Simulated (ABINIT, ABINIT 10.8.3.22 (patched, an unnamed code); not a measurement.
## How the form of the self-energy moves the gap of LiHF2 (R-3m)

How much does the gap of LiHF2 (R-3m) depend on the approximation to the self-energy?

Calculated with ABINIT 10.8.3.22 (patched build); LDA and many-body steps on it, plane waves.

## 1. The structure

It takes space group R-3m (No. 166, trigonal). The conventional cell has a = 2.934 Å, b = 2.934 Å, c = 13.100 Å, α = 90.00°, β = 90.00°, γ = 120.00°. Nearest to Li lie 6 F at 1.99 Å. H has 2 F at 1.14 Å nearest. Nearest to F lie 1 H at 1.14 Å and 3 Li at 1.99 Å. Farther neighbours and most contacts between anions are not listed.

The cell and positions are those that the Materials Project relaxed with its own functionals (PBE, PBE+U or r2SCAN), kept fixed.

## 2. Empty states on the mesh, 4×4×4 mesh, 67 bands

This step: ABINIT 10.8.3.22 (patched build); DFT, LDA, plane waves, norm-conserving pseudopotentials.

The sums over transitions need many empty states on a uniform mesh; this step solves for them.

File run.abi:

```
acell 3*1.0 Angstrom
rprim 
  1.466983587415 0.846963369091 4.366688724100
  -1.466983587415 0.846963369091 4.366688724100
  0.000000000000 -1.693926738182 4.366688724100
ntypat 3
znucl 3 1 9
natom 4
typat 1 2 3 3
xred 
  0.000000000000 0.000000000000 0.000000000000
  0.500000000000 0.500000000000 0.500000000000
  0.413301880000 0.413301880000 0.413301880000
  0.586698120000 0.586698120000 0.586698120000
pp_dirpath "pseudos"
pseudos "Li.upf, H.upf, F.upf"
ecut 36
ngkpt 4 4 4
nshiftk 1
shiftk 0 0 0
kptopt 1
chksymbreak 0
iscf -2
irdden 1
istwfk *1
nband 67
nbdbuf 6
tolwfr 1e-09
nstep 60
prtvol 0
indata_prefix "in"
outdata_prefix "out"
tmpdata_prefix "tmp"
```

Launch:

```console
$ abinit run.abi > log
```

Numbers of over 12 decimals in the logs are rounded to 6 here.

Log:

```text
.Version 10.8.3.22 of ABINIT. v10.8.2 released Aug 2026.

 Symmetries : space group R-3 m (#166); Bravais hR (rhombohedral)
[... echo of the input left out ...]
== DATASET  1 ==================================================================
-   mpi_nproc: 1, omp_nthreads: -1 (-1 if OMP is not activated)

--- !DatasetInfo
iteration_state: {dtset: 1, }
dimensions: {natom: 4, nkpt: 13, mband: 67, nsppol: 1, nspinor: 1, nspden: 1, mpw: 2290, }
cutoff_energies: {ecut:  36.0, pawecutdg:  -1.0, }
[...]
2.34259    2.44070    2.46297    2.46297    2.53354    2.60404    2.61222    2.61222
   2.62393    2.62393    2.66346    2.67903    2.67903    2.67965    2.68392    2.69610
   2.69610    3.05716    3.05747
 prteigrs : prtvol=0 or 1, do not print more k-points.

== END DATASET(S) ==============================================================
================================================================================

 -outvars: echo values of variables after computation  --------
            nband          67
             nkpt          13
          spgroup         166
 [... the other variables as echoed above ...]

 Calculation completed.
```

It took 46 s on 1 MPI rank of Arm Neoverse V1, shared host; peak memory 0.09 GiB.

Numbers from this step:

```yaml
gap: 8.102 eV
k_of_the_valence_top: 0.5, 0.5, 0.5
k_of_the_conduction_bottom: 0, 0, 0
least_direct_gap: 8.305 eV
k_points_computed: 13
lowest_point_of_the_top_converged_band_above_the_valence_top: 75.0071 eV
```

On this mesh the gap is 8.102 eV.

The density comes from a self-consistent run that is not shown.

## 3. Screening, 4×4×4 mesh, 30 bands, screening to 114.3 eV

The RPA dielectric matrix is built and inverted for each q.

This step: RPA screening on LDA, plane waves, norm-conserving pseudopotentials.

run.abi, as its differences from that of step 2:

```diff
@@ -22,10 +22,11 @@
 chksymbreak 0
-iscf -2
-irdden 1
 istwfk *1
-nband 67
-nbdbuf 6
-tolwfr 1e-09
-nstep 60
-prtvol 0
+occopt 1
+irdwfk 1
+optdriver 3
+nband 30
+ecuteps 4.2
+inclvkb 2
+awtr 1
+symchi 1
 indata_prefix "in"
```

Launch:

```console
$ abinit run.abi > log
```

Log:

```text
.Version 10.8.3.22 of ABINIT. v10.8.2 released Aug 2026.

 Symmetries : space group R-3 m (#166); Bravais hR (rhombohedral)
[... echo of the input left out ...]
== DATASET  1 ==================================================================
-   mpi_nproc: 1, omp_nthreads: -1 (-1 if OMP is not activated)

--- !DatasetInfo
iteration_state: {dtset: 1, }
dimensions: {natom: 4, nkpt: 13, mband: 30, nsppol: 1, nspinor: 1, nspden: 1, mpw: 2290, }
cutoff_energies: {ecut:  36.0, pawecutdg:  -1.0, }
electrons: {nelect:   1.80000000E+01, charge:   0.00000000E+00, occopt:   1.00000000E+00, tsmear:   1.00000000E-02, }

 SCREENING: Calculation of the susceptibility and dielectric matrices

 Based on a program developped by R.W. Godby, V. Olevano, G. Onida, and L. Reining.
 Incorporated in ABINIT by V. Olevano, G.-M. Rignanese, and M. Torrent.
.Using double precision arithmetic ; gwpc =  8

[... cell and pseudopotentials left out ...]
--------------------------------------------------------------------------------

 ==== K-mesh for the wavefunctions ====
 Number of points in the irreducible wedge :    13
[... list of points left out ...]
 Together with 12 symmetry operations and time-reversal symmetry
 yields    64 points in the full Brillouin Zone.

 ==== Q-mesh for the screening function ====
 Number of points in the irreducible wedge :    13
[... list of points left out ...]
 Together with 12 symmetry operations and time-reversal symmetry
 yields    64 points in the full Brillouin Zone.

 setmesh: FFT mesh size selected  =    32x   32x   32
          total number of points  =        32768

 vcoul_init : cutoff-mode = AUXILIARY_FUNCTION
 q-points for optical limit:   1
     1)      0.000010    0.000020    0.000030

- screening: taking advantage of time-reversal symmetry
- Maximum band index for partially occupied states nbvw = 9
- Remaining bands to be divided among processors   nbcw = 21
- Number of bands treated by each node ~21

 Number of electrons calculated from density =   18.0000; Expected =   18.0000
 average of density, n =  0.081937
 r_s =    1.4283
 omega_plasma =   27.6119 [eV]

 calculating chi0 at frequencies [eV] :
  1    0.000000E+00    0.000000E+00
  2    0.000000E+00    2.761194E+01

--------------------------------------------------------------------------------
  q-point number  1        q = ( 0.000000, 0.000000, 0.000000) [r.l.u.]
--------------------------------------------------------------------------------
[... chi0 elements left out ...]
 For q-point:  0.000010 0.000020 0.000030
  dielectric constant =   1.8940
  dielectric constant without local fields =   1.9718

  Average fulfillment of the sum rule on Im[epsilon] for q-point    1 :     30.91  [%]
[... wings left out ...]
  q-point number  2        q = ( 0.250000, 0.000000, 0.000000) [r.l.u.]
--------------------------------------------------------------------------------
[... chi0 elements left out ...]
  Average fulfillment of the sum rule on Im[epsilon] for q-point    2 :     43.19  [%]

 [... 11 further q-points ...]
```

Run time: 42 s. Hardware: 1 MPI rank; peak memory 0.28 GiB.

This step gave:

```yaml
eps_infinity_with_local_fields_on_this_mesh_along_the_program_s_q_direction: 1.894
the_same_without_local_fields: 1.972
plasma_frequency: 27.61 eV
plane_waves_in_the_screening_matrix: 97
```

Local fields lower ε∞ by 4 %.

## 4. G0W0, Godby-Needs plasmon pole

The self-energy is evaluated for the states that the input lists, and the levels follow from it, in one-shot runs by the linearised quasiparticle equation.

This step: G0W0 on LDA, plane waves, norm-conserving pseudopotentials.

run.abi, as its differences from that of step 3:

```diff
@@ -25,8 +25,17 @@
 irdwfk 1
-optdriver 3
+optdriver 4
 nband 30
+gwcalctyp 0
+ecutsigx 36
+symsigma 1
+nkptgw 2
+kptgw 
+  0.5000000000 0.5000000000 0.5000000000
+  0.0000000000 0.0000000000 0.0000000000
+bdgw 
+  8 11
+  8 11
 ecuteps 4.2
-inclvkb 2
-awtr 1
-symchi 1
+irdscr 1
+ppmodel 1
 indata_prefix "in"
```

Launch:

```console
$ abinit run.abi > log
```

Log:

```text
.Version 10.8.3.22 of ABINIT. v10.8.2 released Aug 2026.

 Symmetries : space group R-3 m (#166); Bravais hR (rhombohedral)
[... echo of the input left out ...]
== DATASET  1 ==================================================================
-   mpi_nproc: 1, omp_nthreads: -1 (-1 if OMP is not activated)

--- !DatasetInfo
iteration_state: {dtset: 1, }
dimensions: {natom: 4, nkpt: 13, mband: 30, nsppol: 1, nspinor: 1, nspden: 1, mpw: 2290, }
cutoff_energies: {ecut:  36.0, pawecutdg:  -1.0, }
electrons: {nelect:   1.80000000E+01, charge:   0.00000000E+00, occopt:   1.00000000E+00, tsmear:   1.00000000E-02, }

 SIGMA: Calculation of the GW corrections

 Based on a program developped by R.W. Godby, V. Olevano, G. Onida, and L. Reining.
 Incorporated in ABINIT by V. Olevano, G.-M. Rignanese, and M. Torrent.
.Using double precision arithmetic ; gwpc =  8

[... cell and pseudopotentials left out ...]
--------------------------------------------------------------------------------

 ==== K-mesh for the wavefunctions ====
 Number of points in the irreducible wedge :    13
[... list of points left out ...]
 Together with 12 symmetry operations and time-reversal symmetry
 yields    64 points in the full Brillouin Zone.

 ==== Q-mesh for screening function ====
 Number of points in the irreducible wedge :    13
[... list of points left out ...]
 Together with 12 symmetry operations and time-reversal symmetry
 yields    64 points in the full Brillouin Zone.

 vcoul_init : cutoff-mode = AUXILIARY_FUNCTION
 q-points for optical limit:   1
     1)      0.000010    0.000020    0.000030
 setmesh: FFT mesh size selected  =    48x   48x   48
          total number of points  =       110592

 Number of electrons calculated from density =   18.0000; Expected =   18.0000
 average of density, n =  0.081937
 r_s =    1.4283
 omega_plasma =   27.6119 [eV]

 === KS Band Gaps ===
  >>>> For spin  1
   Minimum direct gap =   8.3056 [eV], located at k-point      :   0.0000  0.0000  0.0000
   Fundamental gap    =   8.1022 [eV], Top of valence bands at :   0.5000  0.5000  0.5000
                                       Bottom of conduction at :   0.0000  0.0000  0.0000
 SIGMA fundamental parameters:
 PLASMON POLE MODEL  1
 number of plane-waves for SigmaX                 2267
 number of plane-waves for SigmaC and W             97
 number of plane-waves for wavefunctions          2267
 number of bands                                    30
 number of independent spin polarizations            1
 number of spinorial components                      1
 number of k-points in IBZ                          13
 number of q-points in IBZ                          13
 number of symmetry operations                      12
 number of k-points in BZ                           64
 number of q-points in BZ                           64
 number of frequencies for dSigma/dE                 9
 frequency step for dSigma/dE [eV]                0.25
 number of omega for Sigma on real axis              0
 max omega for Sigma on real axis  [eV]           0.00
 zcut for avoiding poles [eV]                     0.10

 EPSILON^-1 parameters (SCR file):
 dimension of the eps^-1 matrix on file             97
 dimension of the eps^-1 matrix used                97
 number of plane-waves for wavefunctions          2267
 number of bands                                    30
 number of q-points in IBZ                          13
 number of frequencies                               2
 number of real frequencies                          1
 number of imag frequencies                          1

 matrix elements of self-energy operator (all in [eV])

 Perturbative Calculation

--- !SelfEnergy_ee
iteration_state: {dtset: 1, }
kpoint     : [   0.500,    0.500,    0.500, ]
spin       : 1
KS_gap     :    8.980
QP_gap     :   13.986
Delta_QP_KS:    5.006
data: !SigmaeeData |
     Band     E0 <VxcDFT>   SigX SigC(E0)      Z dSigC/dE  Sig(E)    E-E0       E
        8  -2.764 -22.870 -31.005   5.028   0.831  -0.203 -25.452  -2.582  -5.346
        9  -2.764 -22.870 -31.005   5.028   0.831  -0.203 -25.452  -2.582  -5.346
       10   6.216 -10.500  -5.353  -2.452   0.899  -0.112  -8.076   2.424   8.640
       11   9.482 -12.487  -6.738  -2.661   0.890  -0.123  -9.737   2.750  12.232

--- !SelfEnergy_ee
iteration_state: {dtset: 1, }
kpoint     : [   0.000,    0.000,    0.000, ]
spin       : 1
KS_gap     :    8.306
QP_gap     :   13.232
Delta_QP_KS:    4.926
data: !SigmaeeData |
     Band     E0 <VxcDFT>   SigX SigC(E0)      Z dSigC/dE  Sig(E)    E-E0       E
        8  -2.967 -22.668 -30.855   5.027   0.831  -0.204 -25.293  -2.625  -5.593
        9  -2.967 -22.668 -30.855   5.027   0.831  -0.204 -25.293  -2.625  -5.593
       10   5.338 -11.080  -6.071  -2.452   0.900  -0.112  -8.780   2.301   7.639
       11  10.038  -9.600  -3.792  -2.762   0.902  -0.109  -6.853   2.747  12.785

== END DATASET(S) ==============================================================
================================================================================

 -outvars: echo values of variables after computation  --------
           etotal      0.0000000000E+00
            nband          30
             nkpt          13
          spgroup         166
 [... the other variables as echoed above ...]

 Calculation completed.
```

The job ended after 6 s (1 MPI rank; peak memory 0.32 GiB).

Numbers from this step:

```
G0W0 gap on the points computed              : 12.98 eV
starting gap on the mesh                     : 8.102 eV
k of the valence top                         : 0.5, 0.5, 0.5
k of the conduction bottom                   : 0, 0, 0
Z at the valence top                         : 0.831
Z at the conduction bottom                   : 0.9
least direct G0W0 gap on the computed points : 13.23 eV
```

The gap on the mesh goes from 8.10 eV to 12.98 eV, a correction of +4.88 eV.

## 5. G0W0, Engel-Farid plasmon pole

run.abi, as its differences from that of step 4:

```diff
@@ -39,3 +39,3 @@
 irdscr 1
-ppmodel 1
+ppmodel 4
 indata_prefix "in"
```

Launch:

```console
$ abinit run.abi > log
```

Log:

```text
.Version 10.8.3.22 of ABINIT. v10.8.2 released Aug 2026.

 Symmetries : space group R-3 m (#166); Bravais hR (rhombohedral)
[... echo of the input left out ...]
== DATASET  1 ==================================================================
-   mpi_nproc: 1, omp_nthreads: -1 (-1 if OMP is not activated)

--- !DatasetInfo
iteration_state: {dtset: 1, }
dimensions: {natom: 4, nkpt: 13, mband: 30, nsppol: 1, nspinor: 1, nspden: 1, mpw: 2290, }
cutoff_energies: {ecut:  36.0, pawecutdg:  -1.0, }
electrons: {nelect:   1.80000000E+01, charge:   0.00000000E+00, occopt:   1.00000000E+00, tsmear:   1.00000000E-02, }

 SIGMA: Calculation of the GW corrections

 Based on a program developped by R.W. Godby, V. Olevano, G. Onida, and L. Reining.
 Incorporated in ABINIT by V. Olevano, G.-M. Rignanese, and M. Torrent.
.Using double precision arithmetic ; gwpc =  8

[... cell and pseudopotentials left out ...]
--------------------------------------------------------------------------------

 ==== K-mesh for the wavefunctions ====
 Number of points in the irreducible wedge :    13
[... list of points left out ...]
 Together with 12 symmetry operations and time-reversal symmetry
 yields    64 points in the full Brillouin Zone.

 ==== Q-mesh for screening function ====
 Number of points in the irreducible wedge :    13
[... list of points left out ...]
 Together with 12 symmetry operations and time-reversal symmetry
 yields    64 points in the full Brillouin Zone.

 vcoul_init : cutoff-mode = AUXILIARY_FUNCTION
 q-points for optical limit:   1
     1)      0.000010    0.000020    0.000030
 setmesh: FFT mesh size selected  =    48x   48x   48
          total number of points  =       110592

 Number of electrons calculated from density =   18.0000; Expected =   18.0000
[...]
number of omega for Sigma on real axis              0
 max omega for Sigma on real axis  [eV]           0.00
 zcut for avoiding poles [eV]                     0.10

 EPSILON^-1 parameters (SCR file):
 dimension of the eps^-1 matrix on file             97
 dimension of the eps^-1 matrix used                97
 number of plane-waves for wavefunctions          2267
 number of bands                                    30
 number of q-points in IBZ                          13
 number of frequencies                               2
 number of real frequencies                          1
 number of imag frequencies                          1

 matrix elements of self-energy operator (all in [eV])

 Perturbative Calculation

--- !SelfEnergy_ee
iteration_state: {dtset: 1, }
kpoint     : [   0.500,    0.500,    0.500, ]
spin       : 1
KS_gap     :    8.980
QP_gap     :   14.004
Delta_QP_KS:    5.024
data: !SigmaeeData |
     Band     E0 <VxcDFT>   SigX SigC(E0)      Z dSigC/dE  Sig(E)    E-E0       E
        8  -2.764 -22.870 -31.005   5.048   0.848  -0.179 -25.487  -2.617  -5.380
        9  -2.764 -22.870 -31.005   5.048   0.848  -0.179 -25.487  -2.617  -5.380
       10   6.216 -10.500  -5.353  -2.501   0.910  -0.099  -8.092   2.407   8.624
[...]
--- !SelfEnergy_ee
iteration_state: {dtset: 1, }
kpoint     : [   0.000,    0.000,    0.000, ]
spin       : 1
KS_gap     :    8.306
QP_gap     :   13.247
Delta_QP_KS:    4.942
data: !SigmaeeData |
     Band     E0 <VxcDFT>   SigX SigC(E0)      Z dSigC/dE  Sig(E)    E-E0       E
[...]
10   5.338 -11.080  -6.071  -2.509   0.910  -0.098  -8.804   2.276   7.614
       11  10.038  -9.600  -3.792  -2.815   0.913  -0.095  -6.865   2.734  12.772

== END DATASET(S) ==============================================================
================================================================================

 -outvars: echo values of variables after computation  --------
           etotal      0.0000000000E+00
            nband          30
             nkpt          13
          spgroup         166
 [... the other variables as echoed above ...]

 Calculation completed.
```

Elapsed: 5 s, on 1 MPI rank; peak memory 0.32 GiB.

This step gave:

```yaml
g0w0_gap_on_the_points_computed: 12.99 eV
starting_gap_on_the_mesh: 8.102 eV
k_of_the_valence_top: 0.5, 0.5, 0.5
k_of_the_conduction_bottom: 0, 0, 0
z_at_the_valence_top: 0.848
z_at_the_conduction_bottom: 0.91
least_direct_g0w0_gap_on_the_computed_points: 13.25 eV
```

Against G0W0 in ABINIT (4×4×4 mesh, 30 bands, screening to 114.3 eV, Godby-Needs plasmon pole), the gap moves by +0.009 eV.

## 6. G0W0, von der Linden-Horsch plasmon pole

run.abi, as its differences from that of step 5:

```diff
@@ -39,3 +39,3 @@
 irdscr 1
-ppmodel 4
+ppmodel 3
 indata_prefix "in"
```

Launch:

```console
$ abinit run.abi > log
```

Log:

```text
.Version 10.8.3.22 of ABINIT. v10.8.2 released Aug 2026.

 Symmetries : space group R-3 m (#166); Bravais hR (rhombohedral)
[... echo of the input left out ...]
== DATASET  1 ==================================================================
-   mpi_nproc: 1, omp_nthreads: -1 (-1 if OMP is not activated)

--- !DatasetInfo
iteration_state: {dtset: 1, }
dimensions: {natom: 4, nkpt: 13, mband: 30, nsppol: 1, nspinor: 1, nspden: 1, mpw: 2290, }
cutoff_energies: {ecut:  36.0, pawecutdg:  -1.0, }
[...]
Band     E0 <VxcDFT>   SigX SigC(E0)      Z dSigC/dE  Sig(E)    E-E0       E
[...]
10   5.338 -11.080  -6.071  -2.577   0.940  -0.063  -8.793   2.287   7.626
       11  10.038  -9.600  -3.792  -2.891   0.944  -0.059  -6.845   2.755  12.793

== END DATASET(S) ==============================================================
================================================================================

 -outvars: echo values of variables after computation  --------
           etotal      0.0000000000E+00
            nband          30
             nkpt          13
          spgroup         166
 [... the other variables as echoed above ...]

 Calculation completed.
```

Run time: 5 s. Hardware: 1 MPI rank; peak memory 0.32 GiB.

Numbers from this step:

* G0W0 gap on the points computed: 13.22 eV
* starting gap on the mesh: 8.102 eV
* k of the valence top: 0.5, 0.5, 0.5
* k of the conduction bottom: 0, 0, 0
* least direct G0W0 gap on the computed points: 13.49 eV

Against G0W0 in ABINIT (4×4×4 mesh, 30 bands, screening to 114.3 eV, Godby-Needs plasmon pole), the gap moves by +0.236 eV.

## 7. One-shot COHSEX

This step: one-shot COHSEX on LDA, plane waves, norm-conserving pseudopotentials.

run.abi, as its differences from that of step 6:

```diff
@@ -27,3 +27,3 @@
 nband 30
-gwcalctyp 0
+gwcalctyp 7
 ecutsigx 36
@@ -39,3 +39,2 @@
 irdscr 1
-ppmodel 3
 indata_prefix "in"
```

Launch:

```console
$ abinit run.abi > log
```

Log:

```text
.Version 10.8.3.22 of ABINIT. v10.8.2 released Aug 2026.

 Symmetries : space group R-3 m (#166); Bravais hR (rhombohedral)
[... echo of the input left out ...]
== DATASET  1 ==================================================================
-   mpi_nproc: 1, omp_nthreads: -1 (-1 if OMP is not activated)

--- !DatasetInfo
iteration_state: {dtset: 1, }
dimensions: {natom: 4, nkpt: 13, mband: 30, nsppol: 1, nspinor: 1, nspden: 1, mpw: 2290, }
cutoff_energies: {ecut:  36.0, pawecutdg:  -1.0, }
[...]
Band     E0 <VxcDFT>   SigX SigC(E0)      Z dSigC/dE  Sig(E)    E-E0       E
[...]
10   5.338 -11.080  -6.071  -3.211   1.000   0.000  -9.282   1.798   7.137
       11  10.038  -9.600  -3.792  -3.580   1.000   0.000  -7.372   2.228  12.266

== END DATASET(S) ==============================================================
================================================================================

 -outvars: echo values of variables after computation  --------
           etotal      0.0000000000E+00
            nband          30
             nkpt          13
          spgroup         166
 [... the other variables as echoed above ...]

 Calculation completed.
```

Elapsed: 3.9 s, on 1 MPI rank; peak memory 0.32 GiB.

Numbers from this step:

| Quantity | Value |
| --- | --- |
| quasiparticle gap on the points computed | 14.51 eV |
| starting gap on the mesh | 8.102 eV |
| k of the valence top | 0.5, 0.5, 0.5 |
| k of the conduction bottom | 0, 0, 0 |
| least direct quasiparticle gap on the computed points | 14.77 eV |

Against G0W0 in ABINIT (4×4×4 mesh, 30 bands, screening to 114.3 eV, Godby-Needs plasmon pole), the gap moves by +1.526 eV.

(Part 1 of 2 ends here.)

[Paths, hosts, dates, memory and timing lines, banners, echoed tables and standing remarks are left out of the program output.]

[Logs are printed without paths, hosts, clocks, repeated set-up lines and the standing remarks that a program may print on its own settings, such as how far it seeks lower states.]

[Runs of the session that timed out or met a known fault of the program may be left out.]

[Hosts, paths, dates, database ids (printed as entryN), source tags and the programs' standing remarks are cut or masked in the printed files.]

[G0W0 gaps are taken among the corrected bands and points alone; a level outside them can change the order at an edge.]

[Where the unnamed code stands beside ABINIT at settings called matched, ABINIT's density can come from a denser mesh and the files from another edition; pairs whose starting gaps differed by over 0.03 eV were left out, so agreement reads better than it is.]
